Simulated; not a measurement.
**MgF2 (P4_2/mnm): V_F, q = +1**

How does the lattice of MgF2 (P4_2/mnm) respond to V_F at charge +1, and which states lie at the filling edge? The model is a cell of 36 host atoms with 1 F taken out.

Program: an electronic-structure code. Level of theory: plane-wave PAW DFT, PBEsol; relaxation and single points of a defect supercell at fixed charge in a uniform background. Results are calculated unless marked as measured.

## 1. Starting point

The cell holds 35 atoms: 12 Mg and 23 F. Cell: a = 6.561 Å, b = 6.561 Å, c = 9.191 Å, α = 90.0°, β = 90.0°, γ = 90.0°. It derives from MgF2 (space group P4_2/mnm). Nearest the centre at fractional (0.500, 0.303, 0.500): Mg14 at 1.99 Å, Mg16 at 2.00 Å, Mg27 at 2.00 Å, F20 at 2.58 Å, F17 at 2.82 Å, F22 at 2.82 Å, F28 at 2.82 Å, F33 at 2.82 Å. The cell carries charge +1.

The host's dielectric constants go in as inputs: (2.03, 2.03, 2.06) for the electrons alone, (5.73, 5.73, 4.84) with the ions, from a response run on this crystal (DFPT, PBEsol) at that run's own cell.

The cell's shortest repeat is 6.6 Å.

## 2. Relaxation, PBEsol

Each atom starts 0.05 Å or so off its site in a random direction: a symmetric start keeps its symmetry, and would miss off-centre moves and Jahn–Teller distortions. Forces are taken at one point at (¼, ¼, ¼). The cell holds 1 electron fewer than the neutral one, with a uniform background that keeps it neutral on the whole.

File qp1.relax/input.yaml:

```yaml
crystal:
  lattice:
    - [4.63936861, 4.63936861, 0.0]
    - [-4.63936861, 4.63936861, 0.0]
    - [0.0, 0.0, 9.19092355]
  atoms:
    - { symbol: Mg, position: [0.0, 0.5, 0.16666667] }
    - { symbol: Mg, position: [0.5, 0.0, 0.16666667] }
    - { symbol: Mg, position: [0.0, 0.0, 0.0] }
    - { symbol: Mg, position: [0.5, 0.5, 0.0] }
    - { symbol: F, position: [0.19653738, 0.5, 0.0] }
    - { symbol: F, position: [0.69653738, 0.0, 0.0] }
    - { symbol: F, position: [0.0, 0.19653738, 0.16666667] }
    - { symbol: F, position: [0.5, 0.69653738, 0.16666667] }
    - { symbol: F, position: [0.30346262, 0.0, 0.0] }
    - { symbol: F, position: [0.80346262, 0.5, 0.0] }
    - { symbol: F, position: [0.0, 0.80346262, 0.16666667] }
    - { symbol: F, position: [0.5, 0.30346262, 0.16666667] }
    - { symbol: Mg, position: [0.0, 0.5, 0.5] }
    - { symbol: Mg, position: [0.5, 0.0, 0.5] }
    - { symbol: Mg, position: [0.0, 0.0, 0.33333333] }
    - { symbol: Mg, position: [0.5, 0.5, 0.33333333] }
    - { symbol: F, position: [0.19653738, 0.5, 0.33333333] }
    - { symbol: F, position: [0.69653738, 0.0, 0.33333333] }
    - { symbol: F, position: [0.0, 0.19653738, 0.5] }
    - { symbol: F, position: [0.5, 0.69653738, 0.5] }
    - { symbol: F, position: [0.30346262, 0.0, 0.33333333] }
    - { symbol: F, position: [0.80346262, 0.5, 0.33333333] }
    - { symbol: F, position: [0.0, 0.80346262, 0.5] }
    - { symbol: Mg, position: [0.0, 0.5, 0.83333333] }
    - { symbol: Mg, position: [0.5, 0.0, 0.83333333] }
    - { symbol: Mg, position: [0.0, 0.0, 0.66666667] }
    - { symbol: Mg, position: [0.5, 0.5, 0.66666667] }
    - { symbol: F, position: [0.19653738, 0.5, 0.66666667] }
    - { symbol: F, position: [0.69653738, 0.0, 0.66666667] }
    - { symbol: F, position: [0.0, 0.19653738, 0.83333333] }
    - { symbol: F, position: [0.5, 0.69653738, 0.83333333] }
    - { symbol: F, position: [0.30346262, 0.0, 0.66666667] }
    - { symbol: F, position: [0.80346262, 0.5, 0.66666667] }
    - { symbol: F, position: [0.0, 0.80346262, 0.83333333] }
    - { symbol: F, position: [0.5, 0.30346262, 0.83333333] }
  host:
    repeats: [1, 1, 3]
    atoms:
      - { symbol: Mg, position: [0.0, 0.5, 0.5] }
      - { symbol: Mg, position: [0.5, 0.0, 0.5] }
      # ... 10 more atoms of the perfect host
total_charge: 1
basis:
  ecutwfc: 420
  xc_grid: 2
hamiltonian:
  xc: pbesol
  pseudopotentials: { kind: paw, paw: { folder: soft_1 }, xc_functional: pbe }
kpoints:
  mp_grid: { grid: [1, 1, 1], shift: [0.25, 0.25, 0.25] }
scf:
  occupations: { method: fixed }
  max_iter: 80
output:
  forces: true
  charged_corrections:
    epsilon: [2.03, 2.03, 2.06]
    static_epsilon: [5.73, 5.73, 4.84]
    defect_position: [0.5, 0.303463, 0.5]
relax:
  f_tol: 0.02
  max_steps: 80
  random_displacement: { amplitude: 0.05, seed: 1212 }
checkpoint:
  write: "../qp1.relax.run"
  compress: false
  write_wavefunctions: true
  write_every: 100000
```

Started as:

```sh
dft run input.yaml --threads 4 --pin off --max-ram 7536MiB --backend cpu --events-out ev --progress --plain --runs-dir out
```

Numbers of over 12 decimals in the logs are rounded to 6 here.

The log of the run:

```text
[... repeated set-up lines and file paths are left out, and long positions are rounded to six places ...]
Engine: dft, aarch64-unknown-linux-gnu
Pseudopotentials: kind: paw
Pseudopotential: Mg, paw, valence charge 10, recommended cutoff 420 eV (normal), soft_1/Mg.paw
Pseudopotential: F, paw, valence charge 7, recommended cutoff 420 eV (normal), soft_1/F.paw
Functional definition: PBEsol
  exchange = pbesol_x
  correlation = pbesol_c
Crystal: 35 atoms, lattice volume = 395.646 Å³
Basis set: ecut = 420 eV, 7731 PW (Γ), exchange–correlation on 90×90×128 points (8 copies of the dense FFT grid, shifted against one another)
Bands: 175, of which v1, the nominal top of the filled ones, is band 140 counted from 1 (139 counted from 0)
Symmetry: 1 space group operations
k-points: 1
Non-local potential: Mg, projectors of the file, l = 0: 3, l = 1: 2, l = 2: 1
Non-local potential: F, projectors of the file, l = 0: 2, l = 1: 2, l = 2: 1
PAW form: soft (Blöchl's): semilocal exchange-correlation on the pseudo side does not see the compensation charge
PAW frozen core: Mg, regenerated for the run's functional, and the local potential with it (the file was generated under x = pbe(κ = 0.804, μ = 0.219515), c = pbe(β = 0.066725))
PAW frozen core: F, regenerated for the run's functional, and the local potential with it (the file was generated under x = pbe(κ = 0.804, μ = 0.219515), c = pbe(β = 0.066725))
PAW one-centre angular grid: Mg, 110 points (default); XC on 64 Gauss nodes
PAW one-centre angular grid: F, 110 points (default); XC on 64 Gauss nodes
Initial density: superposition of atomic densities (chi_scale 0.1, normalization cell, long waves kept (reshape's long-wave potential 0.46 eV rms))
Initial wavefunctions: pseudopotential atomic-orbital guess
Functional: x = pbesol(κ = 0.804, μ = 0.123457), c = pbesol(β = 0.046)
SCF iter   1: F=—  HF=-41430.701602 eV  |F-HF|=—  |Δ(HF+E_count)|=         —  Δρ=1.18e-1  dr2=3.71e1  ethr=3.10e-3  ⟨swp⟩=4.0  Hψ=520  notcnv=0  defer=33
preconditioner: auto → Resta (q_TF=auto, 2.576 Å⁻¹)  ε∞=3.0  [insulator: Δε(μ)=3.529 eV  Ē_g=17.890 eV  n_scr=122 (ndim 8)  ℏωp=25.3 eV  f_vac=0.006  ε∞_Penn≈3.0]
SCF iter   2: F=—  HF=-41419.493433 eV  |F-HF|=—  |Δ(HF+E_count)|=    1.12e1  Δρ=5.08e-2  dr2=8.95e0  ethr=3.10e-3  ⟨swp⟩=3.0  Hψ=321  notcnv=0  defer=33
SCF iter   3: F=—  HF=-41417.631738 eV  |F-HF|=—  |Δ(HF+E_count)|=    1.86e0  Δρ=2.02e-2  dr2=1.59e0  ethr=3.10e-3  ⟨swp⟩=3.0  Hψ=277  notcnv=0  defer=33
SCF iter   4: F=—  HF=-41417.242290 eV  |F-HF|=—  |Δ(HF+E_count)|=   3.89e-1  Δρ=4.58e-3  dr2=1.08e-1  ethr=5.68e-4  ⟨swp⟩=3.0  Hψ=218  notcnv=0  defer=33
SCF iter   5: F=—  HF=-41417.249293 eV  |F-HF|=—  |Δ(HF+E_count)|=   7.00e-3  Δρ=1.73e-3  dr2=9.39e-3  ethr=3.86e-5  ⟨swp⟩=3.0  Hψ=240  notcnv=0  defer=33
SCF iter   6: F=—  HF=-41417.257598 eV  |F-HF|=—  |Δ(HF+E_count)|=   8.31e-3  Δρ=1.40e-3  dr2=4.50e-3  ethr=3.35e-6  ⟨swp⟩=3.0  Hψ=269  notcnv=0  defer=33
SCF iter   7: F=—  HF=-41417.257105 eV  |F-HF|=—  |Δ(HF+E_count)|=   4.93e-4  Δρ=2.08e-4  dr2=1.51e-4  ethr=1.61e-6  ⟨swp⟩=2.0  Hψ=276  notcnv=0  defer=33
SCF iter   8: F=—  HF=-41417.257380 eV  |F-HF|=—  |Δ(HF+E_count)|=   2.75e-4  Δρ=6.44e-5  dr2=1.37e-5  ethr=5.39e-8  ⟨swp⟩=2.0  Hψ=274  notcnv=0  defer=33
SCF iter   9: F=-41417.257387 eV  HF=-41417.257387 eV  |F-HF|=1.67e-7  |Δ(HF+E_count)|=   7.38e-6  Δρ=3.71e-5  dr2=3.86e-6  ethr=3.57e-9  ⟨swp⟩=4.0  Hψ=549  notcnv=0
SCF 1 converged in 9 iterations: F = -41417.257387 eV  dr2 = 3.86e-6
  greatest PAW one-centre occupation: 1.000 electrons in one spin orbital (limit 2), on the Mg atom at site 25 (counted from 0), in its partial waves of l = 0
relax step   1: F+E_penalty+E_count = -41417.25738695 eV  Δ(F+E_penalty+E_count) = +0.000e0 eV  max|allowed force component| = 2.791e0 eV/Å  Δτ_max = 0.0000 Å  (9 SCF iters, dr2 threshold 1.00e-5 eV, accepted)
[... the SCF cycles and remarks between the steps are left out from here to the last step ...]
relax step   2: F+E_penalty+E_count = -41418.30845124 eV  Δ(F+E_penalty+E_count) = -1.051e0 eV  max|allowed force component| = 1.293e0 eV/Å  Δτ_max = 0.1486 Å  (7 SCF iters, dr2 threshold 1.00e-4 eV, accepted)
relax step   3: F+E_penalty+E_count = -41418.71300581 eV  Δ(F+E_penalty+E_count) = -4.046e-1 eV  max|allowed force component| = 6.873e-2 eV/Å  Δτ_max = 0.1698 Å  (7 SCF iters, dr2 threshold 1.00e-4 eV, accepted)
SCF iter   1: F=—  HF=-41418.720322 eV  |F-HF|=—  |Δ(HF+E_count)|=         —  Δρ=2.44e-3  dr2=9.57e-3  ethr=6.21e-5  ⟨swp⟩=5.0  Hψ=337  notcnv=0  defer=33
SCF iter   2: F=—  HF=-41418.719133 eV  |F-HF|=—  |Δ(HF+E_count)|=   1.19e-3  Δρ=1.28e-3  dr2=2.73e-3  ethr=3.42e-6  ⟨swp⟩=2.0  Hψ=317  notcnv=0  defer=33
SCF iter   3: F=—  HF=-41418.718895 eV  |F-HF|=—  |Δ(HF+E_count)|=   2.38e-4  Δρ=1.26e-4  dr2=3.42e-5  ethr=9.76e-7  ⟨swp⟩=2.0  Hψ=286  notcnv=0  defer=33
SCF iter   4: F=—  HF=-41418.718186 eV  |F-HF|=—  |Δ(HF+E_count)|=   7.09e-4  Δρ=7.68e-5  dr2=1.24e-5  ethr=1.22e-8  ⟨swp⟩=2.0  Hψ=284  notcnv=0  defer=32
SCF iter   5: F=—  HF=-41418.718186 eV  |F-HF|=—  |Δ(HF+E_count)|=   5.70e-7  Δρ=1.16e-5  dr2=6.09e-7  ethr=4.42e-9  ⟨swp⟩=2.0  Hψ=236  notcnv=0  defer=33
SCF iter   6: F=-41418.718188 eV  HF=-41418.718187 eV  |F-HF|=1.65e-7  |Δ(HF+E_count)|=   8.99e-7  Δρ=4.88e-6  dr2=9.91e-8  ethr=3.57e-11  ⟨swp⟩=4.0  Hψ=599  notcnv=0
SCF 4 converged in 6 iterations: F = -41418.718188 eV  dr2 = 9.91e-8
relax step   4: F+E_penalty+E_count = -41418.71818750 eV  Δ(F+E_penalty+E_count) = -5.182e-3 eV  max|allowed force component| = 9.230e-3 eV/Å  Δτ_max = 0.0221 Å  (6 SCF iters, accepted)
NSCF: frozen V_eff on 1 k-points
the band table was solved once a step of the walk had ended and its energy, with any forces and stress, was formed, with the checks that follow a solve (846 applications of the Hamiltonian). They found nothing against the state; [...]
SCF converged after 6 iterations
Free energy (F): -41418.718188 eV
Harris-Foulkes:  -41418.718187 eV  (|F-HF|=1.65e-7)
Internal energy: -41418.718188 eV  (E = F + TS)
E sigma→0 (E₀):  -41418.718188 eV
Fermi energy:    1.990088 eV
--- Per-component energies (eV) ---
  E_band       = -4956.663534
  E_kinetic    = 5415.688637
  E_local      = -33439.214284  (includes V_loc(G=0)·N_el)
  E_nonlocal   = 4354.255741
  E_hartree    = 11784.085331
  E_xc         = -2069.833866
  E_vxc        = -2673.356000  (∫ρ·V_xc dr)
  E_paw        = -8038.035949  (= ΣΔE_a)
  E_vpaw       = -2182.227431  (= ΣTr[D̂ρ^β])
  E_aug_tail   = 0.013996  (compensation charges beyond the density's cutoff)
  E_ewald      = -19427.360321
  E_core_change = 1.682529  (= ΣΔE_core)
  E_smearing   = -0.000000  (= −TS)
  E_closure    = -0.000000  (closes the sum)
  E_deformation_potential = 12.604413  (in the stress; not in F)
  Σ components = -41418.718188   (vs F -41418.718188, Δ=0.00e0)
--- Forces (eV/Å), atoms counted from 1 ---
  atom   1  Mg     0.00078057    -0.00279048     0.00333493
  atom   2  Mg    -0.00175305     0.00329267    -0.00822069
  atom   3  Mg     0.00185558    -0.00244384     0.00019272
  atom   4  Mg     0.00029725    -0.00108787    -0.00124630
  atom   5  F      0.00058025     0.00220006    -0.00037000
  atom   6  F      0.00195636     0.00176444    -0.00109034
  atom   7  F     -0.00115561     0.00028752     0.00386220
  atom   8  F     -0.00471421     0.00147480    -0.00283983
  atom   9  F     -0.00136992    -0.00177887     0.00121224
  atom  10  F     -0.00216115    -0.00256519     0.00014124
  atom  11  F      0.00357669     0.00055855     0.00272131
  atom  12  F     -0.00002279     0.00056528     0.00056702
  atom  13  Mg     0.00461613    -0.00246324     0.00149259
  atom  14  Mg    -0.00156902     0.00292388    -0.00050891
  atom  15  Mg     0.00104497     0.00102637    -0.00416398
  atom  16  Mg     0.00169562     0.00101597    -0.00666425
  atom  17  F     -0.00145414    -0.00297426     0.00174441
  atom  18  F      0.00024876     0.00344199     0.00065850
  atom  19  F      0.00102382    -0.00239507     0.00012256
  atom  20  F      0.00246726    -0.00513527    -0.00022529
  atom  21  F     -0.00245591    -0.00196706     0.00090036
  atom  22  F      0.00371512    -0.00024891     0.00109406
  atom  23  F     -0.00488267     0.00208833    -0.00046613
  atom  24  Mg     0.00167460    -0.00176096    -0.00338192
  atom  25  Mg    -0.00268444     0.00437872     0.00712885
  atom  26  Mg     0.00075168    -0.00114763     0.00668416
  atom  27  Mg    -0.00337041    -0.00042001     0.00922938
  atom  28  F      0.00008608    -0.00091794    -0.00331080
  atom  29  F     -0.00110667     0.00233125    -0.00176003
  atom  30  F     -0.00055481     0.00063147    -0.00307103
  atom  31  F     -0.00318029     0.00545082     0.00213369
  atom  32  F      0.00066260    -0.00084957    -0.00322964
  atom  33  F      0.00393910    -0.00077096     0.00002319
  atom  34  F      0.00218693    -0.00256220    -0.00144794
  atom  35  F     -0.00083161     0.00100316    -0.00127664
  max |Σ_I F_I| component: 1.56e-4 eV/Å
--- Charged-cell corrections in eV (Makov–Payne, q = +1.000 e, ε = [5.730, 5.730, 4.840]) ---
  F (periodic)     = -41418.718188  (uncorrected; the corrections below are reported, never added to it)
  E_corr1          = +0.480009  (monopole, q²α_M/2ε̄L, of the cell on which ε is isotropic)
  F Makov-Payne    = -41418.238178  (F + E_corr1; no measured alignment; for a localised charge, not one spread in a band: unchecked)
  no potential alignment in this run, which stands beside a crystal: run the host's input off dft write-host-input, and read the two finished runs by dft place-levels (neither reads a slab, a wire or a sheet, whose cell leaves a vacuum)
--- Band table (eV) ---
  k-point 0: bands = ["-68.9228", "-68.8313", "-68.8306", "-68.2783", [... 167 left out ...] "17.3090", "17.3891", "17.6257", "17.6907"]
--- Relaxed structure (4 steps of the walk, 4 accepted, 0 SCFs on fresh bases) ---
  F+E_penalty+E_count = -41418.71818750 eV   max|allowed force component| = 9.230e-3 eV/Å
  atoms:
    - { symbol: Mg, position: [0.000391, 0.497890, 0.165057] }
    - { symbol: Mg, position: [0.500339, 0.010931, 0.163963] }
    - { symbol: Mg, position: [0.000341, -0.001195, -0.000946] }
    - { symbol: Mg, position: [0.500421, 0.506017, -0.000910] }
    - { symbol: F, position: [0.198222, 0.501338, -0.000900] }
    - { symbol: F, position: [0.697677, 0.008582, -0.000883] }
    - { symbol: F, position: [4.3125184779238546e-5, 0.195655, 0.167539] }
    - { symbol: F, position: [0.500137, 0.710354, 0.159763] }
    - { symbol: F, position: [0.302985, 0.009262, -0.000904] }
    - { symbol: F, position: [0.802621, 0.502084, -0.000956] }
    - { symbol: F, position: [0.000532, 0.801894, 0.169027] }
    - { symbol: F, position: [0.500727, 0.310170, 0.165373] }
    - { symbol: Mg, position: [0.000422, 0.498411, 0.499046] }
    - { symbol: Mg, position: [0.500186, -0.047690, 0.499142] }
    - { symbol: Mg, position: [0.000293, 0.000979, 0.332935] }
    - { symbol: Mg, position: [0.500345, 0.517192, 0.313309] }
    - { symbol: F, position: [0.203008, 0.492992, 0.334426] }
    - { symbol: F, position: [0.691345, 0.002983, 0.339513] }
    - { symbol: F, position: [-3.2930079650481114e-5, 0.196661, 0.499030] }
    - { symbol: F, position: [0.500138, 0.656492, 0.499118] }
    - { symbol: F, position: [0.309340, 0.003855, 0.339462] }
    - { symbol: F, position: [0.797756, 0.493555, 0.334474] }
    - { symbol: F, position: [0.001001, 0.801036, 0.499086] }
    - { symbol: Mg, position: [0.000433, 0.497922, 0.833070] }
    - { symbol: Mg, position: [0.500345, 0.010797, 0.834275] }
    - { symbol: Mg, position: [0.000367, 0.001086, 0.665169] }
    - { symbol: Mg, position: [0.500421, 0.516919, 0.684829] }
    - { symbol: F, position: [0.202999, 0.492816, 0.663712] }
    - { symbol: F, position: [0.691407, 0.002919, 0.658752] }
    - { symbol: F, position: [-3.674028760723702e-5, 0.195690, 0.830610] }
    - { symbol: F, position: [0.499862, 0.710213, 0.838341] }
    - { symbol: F, position: [0.309338, 0.004109, 0.658766] }
    - { symbol: F, position: [0.797795, 0.493552, 0.663635] }
    - { symbol: F, position: [0.000765, 0.801937, 0.829060] }
    - { symbol: F, position: [0.500791, 0.310052, 0.832865] }
```

It took 12 s on 4 threads of Arm Neoverse V1, shared host; peak memory 0.68 GiB; 45 s of CPU time.

Step by step:

| step | energy less that of the first step (eV) | largest force component (eV/Å) |
| --- | --- | --- |
| 1 | 0.0000 | 2.7912 |
| 2 | -1.0511 | 1.2932 |
| 3 | -1.4556 | 0.0687 |
| 4 | -1.4608 | 0.0092 |

The atoms that moved most (Å, from the sites as typed, ahead of the random displacement, the mean shift of all atoms taken out):

| atom | dx | dy | dz | length |
| --- | --- | --- | --- | --- |
| Mg14 | 0.222 | -0.224 | 0.001 | 0.315 |
| F20 | 0.186 | -0.188 | 0.000 | 0.265 |
| Mg16 | -0.078 | 0.078 | -0.176 | 0.208 |
| Mg27 | -0.077 | 0.077 | 0.175 | 0.206 |
| F8 | -0.064 | 0.062 | -0.055 | 0.104 |
| F31 | -0.064 | 0.060 | 0.054 | 0.103 |
| F32 | 0.008 | 0.043 | -0.064 | 0.078 |
| F21 | 0.009 | 0.042 | 0.065 | 0.078 |

Final coordinates:

```xyz
35
Lattice="4.6394 4.6394 0.0000 -4.6394 4.6394 0.0000 0.0000 0.0000 9.1909" Properties=species:S:1:pos:R:3 pbc="T T T"
Mg   -2.3081    2.3117    1.5170
Mg    2.2705    2.3720    1.5070
Mg    0.0071   -0.0040   -0.0087
Mg   -0.0260    4.6692   -0.0084
F    -1.4063    3.2455   -0.0083
F     3.1970    3.2766   -0.0081
F    -0.9075    0.9079    1.5398
F    -0.9753    5.6159    1.4684
F     1.3627    1.4486   -0.0083
F     1.3943    6.0530   -0.0088
F    -3.7178    3.7228    1.5535
F     0.8841    3.7620    1.5199
Mg   -2.3104    2.3143    4.5867
Mg    2.5418    2.0993    4.5876
Mg   -0.0032    0.0059    3.0600
Mg   -0.0782    4.7207    2.8796
F    -1.3453    3.2290    3.0737
F     3.1936    3.2212    3.1204
F    -0.9125    0.9122    4.5865
F    -0.7254    5.3660    4.5874
F     1.4173    1.4530    3.1200
F     1.4113    5.9909    3.0741
F    -3.7117    3.7209    4.5871
Mg   -2.3080    2.3121    7.6567
Mg    2.2712    2.3714    7.6678
Mg   -0.0033    0.0067    6.1135
Mg   -0.0765    4.7198    6.2942
F    -1.3446    3.2281    6.1001
F     3.1941    3.2212    6.0545
F    -0.9080    0.9077    7.6341
F    -0.9759    5.6140    7.7051
F     1.4161    1.4542    6.0547
F     1.4115    5.9910    6.0994
F    -3.7169    3.7240    7.6198
F     0.8849    3.7618    7.6548
```

The largest force component ends at 0.0092 eV/Å, within the tolerance of 0.02 eV/Å. The energy fell by 1.46 eV, counted from the randomly displaced start.

The atoms nearest to the centre after the run:

| atom | distance (Å) |
| --- | --- |
| Mg27 | 2.202 |
| Mg16 | 2.216 |
| Mg14 | 2.304 |
| F20 | 2.316 |
| F32 | 2.748 |
| F29 | 2.756 |
| F28 | 2.758 |
| F21 | 2.758 |
| F33 | 2.763 |
| F18 | 2.764 |
| F17 | 2.768 |
| F22 | 2.772 |

(Continued in part 2 of 2.)

[Logs are printed without paths, hosts, clocks, repeated set-up lines and the standing remarks that a program may print on its own settings, such as how far it seeks lower states.]

[Hosts, paths, dates, database ids (printed as entryN), source tags and the programs' standing remarks are cut or masked in the printed files.]

[A defect's name tells the site on which it was built; relaxed atoms can leave that site.]

[For some hosts the program warned that the k-mesh of the response run may be too coarse for force constants and the static dielectric constant; such warnings are not shown here.]
